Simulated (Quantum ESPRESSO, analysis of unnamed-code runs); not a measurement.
## MgO (Fm-3m):V_O, the line between charges +2/+1 (Quantum ESPRESSO)

How strongly does a change of charge (+2/+1) at V_O couple to the lattice of MgO (Fm-3m)? Model: a cell of 32 host atoms with 1 O taken out.

Program: Quantum ESPRESSO 7.5. Level of theory: Quantum ESPRESSO plane-wave DFT, PBEsol, GBRV 1.5 PBEsol potentials; two charge states of a defect supercell and the line between their minima. Results are calculated unless marked as measured.

## Step 1: Starting point

The cell holds 31 atoms: 16 Mg and 15 O. Cell: a = 7.300 Å, b = 7.300 Å, c = 7.300 Å, α = 109.5°, β = 109.5°, γ = 109.5°. It derives from MgO. Nearest the centre at fractional (0.500, 0.500, 0.500): Mg12 at 2.10 Å, Mg15 at 2.11 Å, Mg16 at 2.11 Å, Mg6 at 2.11 Å, Mg10 at 2.12 Å, Mg7 at 2.13 Å, O27 at 2.96 Å, O24 at 2.97 Å. The cell carries charge +2.

The host's cell was relaxed beforehand at this level; the supercell's shortest repeat is 7.3 Å, and it is sampled at the zone centre.

## Step 2: Relaxation at charge +2

Each charge is relaxed from slightly displaced atoms, without symmetry and at a held total moment; a net charge is offset by a uniform background.

pw.in reads:

```
&CONTROL
  calculation = 'relax'
  prefix = 'pwscf'
  outdir = './tmp'
  pseudo_dir = './pseudo'
  tprnfor = .true.
  disk_io = 'low'
  nstep = 90
  forc_conv_thr = 0.00047
  etot_conv_thr = 0.0001
/
&SYSTEM
  ibrav = 0
  nat = 31
  ntyp = 2
  ecutwfc = 45
  ecutrho = 360
  nbnd = 132
  occupations = 'smearing'
  smearing = 'fd'
  degauss = 0.00073499
  tot_charge = 2
  nosym = .true.
/
&ELECTRONS
  conv_thr = 3d-08
  electron_maxstep = 100
  mixing_beta = 0.5
/
&IONS
  ion_dynamics = 'bfgs'
/
ATOMIC_SPECIES
Mg    24.3050 mg_pbesol_v1.4.uspp.F.UPF
O     15.9990 o_pbesol_v1.2.uspp.F.UPF
CELL_PARAMETERS angstrom
  -4.2148802397    4.2148802397    4.2148802397
   4.2148802397   -4.2148802397    4.2148802397
   4.2148802397    4.2148802397   -4.2148802397
ATOMIC_POSITIONS crystal
Mg     0.0000437872   -0.0004856147    0.0005337797
Mg    -0.0025735915    0.2466507262    0.7476062262
Mg     0.0015089552    0.4992311829    0.5024918125
Mg     0.0015066781    0.7495309691    0.2497675506
Mg     0.2482922649    0.0001355242    0.7485318910
Mg     0.2467938052    0.2504229434    0.4988453207
Mg     0.2444281819    0.4933397435    0.2443223289
Mg     0.2482273836    0.7500643670   -0.0026736304
Mg     0.4951890258   -0.0041994229    0.4999462977
Mg     0.5001153201    0.2492430676    0.2489551414
Mg     0.4974086944    0.4955360745   -0.0035728578
Mg     0.5004508383    0.7471238117    0.7504485205
Mg     0.7505352277   -0.0010963339    0.2515158227
Mg     0.7503100549    0.2499147304   -0.0000022026
Mg     0.7525533887    0.5002380274    0.7479556081
Mg     0.7517415739    0.7474593751    0.4987761894
O      0.0049159337    0.0002149337    0.5024181224
O      0.0011587621    0.2488921406    0.2479985683
O      0.0010968158    0.4995457176    0.0008792566
O      0.0013574413    0.7499850268    0.7537470284
O      0.2494020486    0.0005879296    0.2495370527
O      0.2486200719    0.2475383811   -0.0031433208
O      0.2496827209    0.4992441708    0.7536370889
O      0.2476057747    0.7450406738    0.4997371118
O      0.5020636317    0.0014125759   -0.0009972824
O      0.4987619055    0.2505708846    0.7506444854
O      0.5019493516    0.7487931679    0.2522657832
O      0.7504125004   -0.0007552721    0.7500870286
O      0.7479971164    0.2496284491    0.4976665683
O      0.7532371316    0.5003727993    0.2512857066
O      0.7505845566    0.7493522713    0.0011463625
K_POINTS gamma
```

Launch:

```bash
$ OMP_NUM_THREADS=1 mpirun -n 4 pw.x -in pw.in > pw.out
```

The log of the run:

```text
[shortened: banners, details of potentials and solvers, and blank lines are left out]
     gamma-point specific algorithms are used
     bravais-lattice index     =            0
     lattice parameter (alat)  =      13.7957  a.u.
     unit-cell volume          =    2021.2141 (a.u.)^3
     number of atoms/cell      =           31
     number of atomic types    =            2
     number of electrons       =       248.00
     number of Kohn-Sham states=          132
     kinetic-energy cutoff     =      45.0000  Ry
     charge density cutoff     =     360.0000  Ry
     scf convergence threshold =      3.0E-08
     mixing beta               =       0.5000
     number of iterations used =            8  plain     mixing
     energy convergence thresh.=      1.0E-04
     force convergence thresh. =      4.7E-04
     Exchange-correlation= SLA  PW   PSX  PSC
                           (   1   4  10   8   0   0   0)
     nstep                     =           90
     crystal axes: (cart. coord. in units of alat)
               a(1) = (  -0.577350   0.577350   0.577350 )
               a(2) = (   0.577350  -0.577350   0.577350 )
               a(3) = (   0.577350   0.577350  -0.577350 )
     PseudoPot. # 1 for Mg read from file:
     mg_pbesol_v1.4.uspp.F.UPF
     Pseudo is Ultrasoft, Zval = 10.0
[...]
PseudoPot. # 2 for O  read from file:
     o_pbesol_v1.2.uspp.F.UPF
     Pseudo is Ultrasoft + core correction, Zval =  6.0
[...]
atomic species   valence    mass     pseudopotential
     Mg               10.00    24.30500     Mg( 1.00)
     O                 6.00    15.99900     O ( 1.00)
     No symmetry found
     site n.     atom                  positions (alat units)
         1        Mg     tau(   1) = (   0.0000025   0.0006138  -0.0005633  )
         2        Mg     tau(   2) = (   0.5755204   0.2877409  -0.2907127  )
         3        Mg     tau(   3) = (   0.5774738   0.0027537  -0.0010113  )
         4        Mg     tau(   4) = (   0.5760754  -0.2876687   0.2894084  )
[...]
number of k points=     1  Fermi-Dirac smearing, width (Ry)=  0.0007
                       cart. coord. in units 2pi/alat
        k(    1) = (   0.0000000   0.0000000   0.0000000), wk =   2.0000000
     Dense  grid:   116633 G-vectors     FFT dimensions: (  90,  90,  90)
     Smooth grid:    41236 G-vectors     FFT dimensions: (  60,  60,  60)
     Check: negative core charge=   -0.000002
     starting charge     245.1963, renormalised to     248.0000
     Self-consistent Calculation
     iteration #  1     ecut=    45.00 Ry     beta= 0.50
     total energy              =   -2488.37427748 Ry
     estimated scf accuracy    <       6.15847731 Ry
     iteration #  2     ecut=    45.00 Ry     beta= 0.50
     total energy              =   -2489.84251967 Ry
     estimated scf accuracy    <       2.72555485 Ry
     iteration #  3     ecut=    45.00 Ry     beta= 0.50
     total energy              =   -2490.38503550 Ry
     estimated scf accuracy    <       0.31807695 Ry
[...]
[... 57 further cycles ...]
[...]
estimated scf accuracy    <       0.00000002 Ry
     iteration #  4     ecut=    45.00 Ry     beta= 0.50
     total energy              =   -2490.52066779 Ry
     estimated scf accuracy    <          2.3E-09 Ry
     iteration #  5     ecut=    45.00 Ry     beta= 0.50
     total energy              =   -2490.52066779 Ry
     estimated scf accuracy    <          3.3E-10 Ry
     iteration #  6     ecut=    45.00 Ry     beta= 0.50
     End of self-consistent calculation
          k = 0.0000 0.0000 0.0000 (  5093 PWs)   bands (ev):
   -64.4261 -64.4227 -64.4215 -64.4212 -64.4211 -64.4199 -64.4169 -64.4160
   -64.4159 -64.4151 -64.4136 -64.4134 -63.9405 -63.9404 -63.9390 -63.9384
   -31.4909 -31.4902 -31.4874 -31.4795 -31.4789 -31.4779 -31.4197 -31.4194
   -31.4194 -31.4158 -31.4156 -31.4153 -31.4014 -31.4014 -31.3928 -31.3928
[...]
the Fermi energy is     8.9507 ev
!    total energy              =   -2490.52066779 Ry
     estimated scf accuracy    <          4.2E-11 Ry
     smearing contrib. (-TS)   =       0.00000000 Ry
     internal energy E=F+TS    =   -2490.52066779 Ry
     The total energy is F=E-TS. E is the sum of the following terms:
     one-electron contribution =   -1457.84487269 Ry
     hartree contribution      =     796.13369752 Ry
     xc contribution           =    -376.51482459 Ry
     ewald contribution        =   -1452.29466804 Ry
     convergence has been achieved in   6 iterations
     Forces acting on atoms (cartesian axes, Ry/au):
     atom    1 type  1   force =    -0.00005690   -0.00003415    0.00012255
     atom    2 type  1   force =    -0.00001943    0.00034512    0.00021925
     atom    3 type  1   force =     0.00005612   -0.00010336   -0.00004713
     atom    4 type  1   force =     0.00006506   -0.00002261   -0.00006973
[...]
Total force =     0.001613     Total SCF correction =     0.000012
     Energy error            =      7.1E-06 Ry
     Gradient error          =      5.4E-04 Ry/Bohr
     number of scf cycles    =  10
     number of bfgs steps    =   9
     energy             old  =   -2490.5206607078 Ry
     energy             new  =   -2490.5206677907 Ry
     CASE: energy            _new < energy            _old
     new trust radius        =       0.0023455748 bohr
     new conv_thr            =       0.0000000003 Ry
ATOMIC_POSITIONS (crystal)
Mg              -0.0001290531       -0.0011731212       -0.0002749076
Mg              -0.0002442417        0.2488025858        0.7496440136
Mg              -0.0000898878        0.4988478494        0.4996923766
Mg              -0.0001327811        0.7488224679        0.2496846153
[...]
Check: negative core charge=   -0.000002
     Self-consistent Calculation
     iteration #  1     ecut=    45.00 Ry     beta= 0.50
     total energy              =   -2490.52067289 Ry
     estimated scf accuracy    <       0.00000392 Ry
     iteration #  2     ecut=    45.00 Ry     beta= 0.50
     total energy              =   -2490.52067360 Ry
     estimated scf accuracy    <       0.00000028 Ry
     iteration #  3     ecut=    45.00 Ry     beta= 0.50
     total energy              =   -2490.52067364 Ry
     estimated scf accuracy    <       0.00000004 Ry
     iteration #  4     ecut=    45.00 Ry     beta= 0.50
     total energy              =   -2490.52067365 Ry
     estimated scf accuracy    <          5.8E-09 Ry
     iteration #  5     ecut=    45.00 Ry     beta= 0.50
     total energy              =   -2490.52067365 Ry
     estimated scf accuracy    <          8.0E-10 Ry
     iteration #  6     ecut=    45.00 Ry     beta= 0.50
     End of self-consistent calculation
          k = 0.0000 0.0000 0.0000 (  5093 PWs)   bands (ev):
   -64.4258 -64.4209 -64.4206 -64.4201 -64.4196 -64.4195 -64.4180 -64.4178
   -64.4173 -64.4157 -64.4149 -64.4146 -63.9398 -63.9398 -63.9395 -63.9394
   -31.4898 -31.4895 -31.4861 -31.4780 -31.4775 -31.4774 -31.4206 -31.4206
   -31.4202 -31.4167 -31.4164 -31.4163 -31.4025 -31.4022 -31.3940 -31.3939
[...]
the Fermi energy is     8.9493 ev
!    total energy              =   -2490.52067365 Ry
     estimated scf accuracy    <          1.0E-10 Ry
     smearing contrib. (-TS)   =       0.00000000 Ry
     internal energy E=F+TS    =   -2490.52067365 Ry
     The total energy is F=E-TS. E is the sum of the following terms:
     one-electron contribution =   -1457.75823921 Ry
     hartree contribution      =     796.08991073 Ry
     xc contribution           =    -376.51459635 Ry
     ewald contribution        =   -1452.33774882 Ry
     convergence has been achieved in   6 iterations
     Forces acting on atoms (cartesian axes, Ry/au):
     atom    1 type  1   force =    -0.00006488   -0.00007663    0.00001817
     atom    2 type  1   force =    -0.00005355    0.00010599    0.00005175
     atom    3 type  1   force =     0.00006683   -0.00003230   -0.00008744
     atom    4 type  1   force =     0.00003848   -0.00001726   -0.00003439
[...]
Total force =     0.000639     Total SCF correction =     0.000019
     Energy error            =      5.9E-06 Ry
     Gradient error          =      2.0E-04 Ry/Bohr
     bfgs converged in  11 scf cycles and  10 bfgs steps
     (criteria: energy <  1.0E-04 Ry, force <  4.7E-04 Ry/Bohr)
     End of BFGS Geometry Optimization
     Final energy             =   -2490.5206736460 Ry
Begin final coordinates
ATOMIC_POSITIONS (crystal)
Mg              -0.0001290531       -0.0011731212       -0.0002749076
Mg              -0.0002442417        0.2488025858        0.7496440136
Mg              -0.0000898878        0.4988478494        0.4996923766
Mg              -0.0001327811        0.7488224679        0.2496846153
[...]
End final coordinates
   JOB DONE.
```

Wall time 91 s (4 MPI ranks of Arm Neoverse V1, shared host); peak memory 0.74 GiB; 6.1 min of CPU time.

Step by step:

| step | energy less that of the first step (eV) |
| --- | --- |
| 0 | 0.0000 |
| 1 | -1.1640 |
| 2 | -1.7905 |
| 3 | -1.8572 |
| 4 | -1.8603 |
| 5 | -1.8629 |
| 6 | -1.8653 |
| 7 | -1.8662 |
| 8 | -1.8663 |
| 9 | -1.8664 |
| 10 | -1.8665 |

The atoms that moved most (Å):

| atom | dx | dy | dz | length |
| --- | --- | --- | --- | --- |
| Mg12 | 0.169 | -0.013 | 0.008 | 0.169 |
| Mg15 | 0.013 | 0.164 | -0.025 | 0.166 |
| Mg6 | -0.016 | 0.023 | -0.159 | 0.162 |
| Mg10 | -0.160 | 0.004 | -0.006 | 0.160 |
| Mg16 | 0.018 | -0.010 | 0.156 | 0.157 |
| Mg7 | 0.022 | -0.140 | 0.023 | 0.143 |
| O23 | -0.053 | -0.014 | 0.050 | 0.074 |
| O22 | 0.046 | 0.046 | -0.001 | 0.065 |

The relaxed structure:

```xyz
31
Lattice="-4.2149 4.2149 4.2149 4.2149 -4.2149 4.2149 4.2149 4.2149 -4.2149" Properties=species:S:1:pos:R:3 pbc="T T T"
Mg   -0.0056    0.0032   -0.0043
Mg    4.2094    2.1100   -2.1120
Mg    4.2091    0.0032   -0.0039
Mg    4.2091   -2.1044    2.1032
Mg    2.1018    4.2179   -2.1113
Mg    2.1022    2.1105   -0.1663
Mg    2.1012   -0.1589    2.1032
Mg    2.1021   -2.1044    4.2104
Mg   -0.0060    4.2180   -0.0044
Mg   -0.1677    2.1107    2.1032
Mg   -0.0053    0.0028    4.2105
Mg    4.3716    2.1105    2.1032
Mg   -2.1131    4.2179    2.1031
Mg   -2.1128    2.1105    4.2109
Mg    2.1019    4.3796    2.1031
Mg    2.1019    2.1108    4.3726
O     2.1016    2.1100   -2.1117
O     2.1019    0.0379    0.0306
O     2.1018   -2.1045    2.1030
O     6.3164   -0.0319   -0.0389
O     0.0287    2.1106    0.0302
O     0.0285    0.0376    2.1030
O     4.1754    2.1103    0.0301
O     4.1743    0.0379    2.1035
O    -2.1129    2.1107    2.1033
O     2.1019    4.1827    0.0306
O     2.1016    0.0379    4.1757
O    -0.0400    6.3255   -0.0389
O     0.0286    4.1835    2.1030
O     0.0289    2.1105    4.1761
O    -0.0403   -0.0318    6.3180
```

Levels next to the filling edge at the end (bands from 1, the run's own zero):

| spin | band | energy (eV) | filled by count |
| --- | --- | --- | --- |
| both | 120 | 7.036 | yes |
| both | 121 | 7.036 | yes |
| both | 122 | 7.398 | yes |
| both | 123 | 7.398 | yes |
| both | 124 | 7.398 | yes |
| both | 125 | 9.641 | no |
| both | 126 | 13.307 | no |
| both | 127 | 14.747 | no |
| both | 128 | 14.749 | no |
| both | 129 | 14.750 | no |

First to last step the energy falls by 1.867 eV; the largest move, 0.17 Å, is that of Mg12.

[end of part 1 of 2]

[Logs are printed without paths, hosts, clocks, repeated set-up lines and the standing remarks that a program may print on its own settings, such as how far it seeks lower states.]

[Hosts, paths, dates, database ids (printed as entryN), source tags and the programs' standing remarks are cut or masked in the printed files.]
